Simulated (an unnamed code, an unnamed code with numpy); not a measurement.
# SiO2: Seebeck coefficient, 600 K against p-type doping, fitted and tested on a withheld row

System: SiO2, 4 Si and 8 O in the cell, space group Pbcn. Cell as run: a = 4.081, b = 5.041, c = 4.495 Å, angles 90.0, 90.0, 90.0°, 12 atoms. From the study “Band extrema and thermoelectric coefficients of SiO2”.

Method: DFT PBEsol, scalar-relativistic, plane waves, PAW; PAW set soft_1 (unnamed code). Settings shared by all rows: cutoff 600 eV. Semilocal functionals usually give gaps that are too small, and light masses that are too light along with them.

Boltzmann transport in rigid bands with a constant relaxation time, without phonon drag. Mean of the diagonal.

Computed values, one withheld:

| p-type doping (cm⁻³) | Seebeck coefficient, 600 K (μV/K) |
| --- | --- |
| 1.000e17 | 926.4 |
| 1.000e18 | 728.0 |
| 3.000e18 | 633.5 |
| 1.000e19 | 530.2 |
| 3.000e19 | 436.8 |
| 1.000e20 | 337.4 |
| 3.000e20 | ? |
| 1.000e21 | 181.4 |

**Question.** Choose a law, fit it, and give the withheld Seebeck coefficient, 600 K (p-type doping = 3.000e20 cm⁻³).

**Law.** For a non-degenerate semiconductor the Seebeck coefficient moves by (k/e) ln 10 = 198 μV/K for each decade of carriers, a straight line in log10 n. Only rows with |S| over 200 μV/K (a picked bound, near the onset of degeneracy) and past any maximum of |S| are used. In symbols, S = c0 + c1 log10 n, with Seebeck coefficient, 600 K in μV/K.

**Fit.** Least squares on 6 rows: the means are 18.659 for log10 n and 598.717 for the value; the sums about the means are Sxx = 5.80337 and Sxy = -1141.39. So c1 = Sxy/Sxx = -196.677 and c0 = 598.717 − c1 × 18.659 = 4268.52.

| p-type doping (cm⁻³) | log10 n | computed | fit | computed − fit |
| --- | --- | --- | --- | --- |
| 1.000e17 | 17 | 926.4 | 925.01 | 1.39 |
| 1.000e18 | 18 | 728.0 | 728.33 | -0.33 |
| 3.000e18 | 18.477 | 633.5 | 634.52 | -1.02 |
| 1.000e19 | 19 | 530.2 | 531.66 | -1.46 |
| 3.000e19 | 19.477 | 436.8 | 437.84 | -1.04 |
| 1.000e20 | 20 | 337.4 | 334.98 | 2.42 |

The slope is -197 μV/K a decade, 99 % of the non-degenerate 198.

**Prediction.** At p-type doping = 3.000e20 cm⁻³, log10 n = 20.477, so the law predicts 241.17 μV/K. The computed value is 254.2 μV/K, 13.03 above the prediction (5.4 % of it). The row lies beyond the fitted rows, so this is an extrapolation. The miss is 9.2 times the rms residual of the fit, 1.42.

So the prediction fails: the law follows the fitted rows but not this one.

Wall times in the study that this comes from, which may hold more runs than are used here (unnamed code, PBEsol, SiO2, 12 atoms, cutoff 600 eV), all on 4 threads of Arm Neoverse V2, shared host:

| run | k-mesh | dense mesh | runs | wall time |
| --- | --- | --- | --- | --- |
| SCF | 4×4×4 | – | 1 | 2.5 s |
| cell relaxation | 6×4×4 | – | 2 | 18 to 19 s each |
| SCF, dense-mesh levels and bands, from a saved state | 6×4×4 | 10×8×10 | 1 | 19 s |
| SCF and states at listed k-points, from a saved state | 6×4×4 | – | 3 | 4.4 to 14 s each |

Each time is that of one step. Some steps read the files of earlier runs, which need not all be listed here.

[Hosts, paths, dates, database ids (printed as entryN), source tags and the programs' standing remarks are cut or masked in the printed files.]
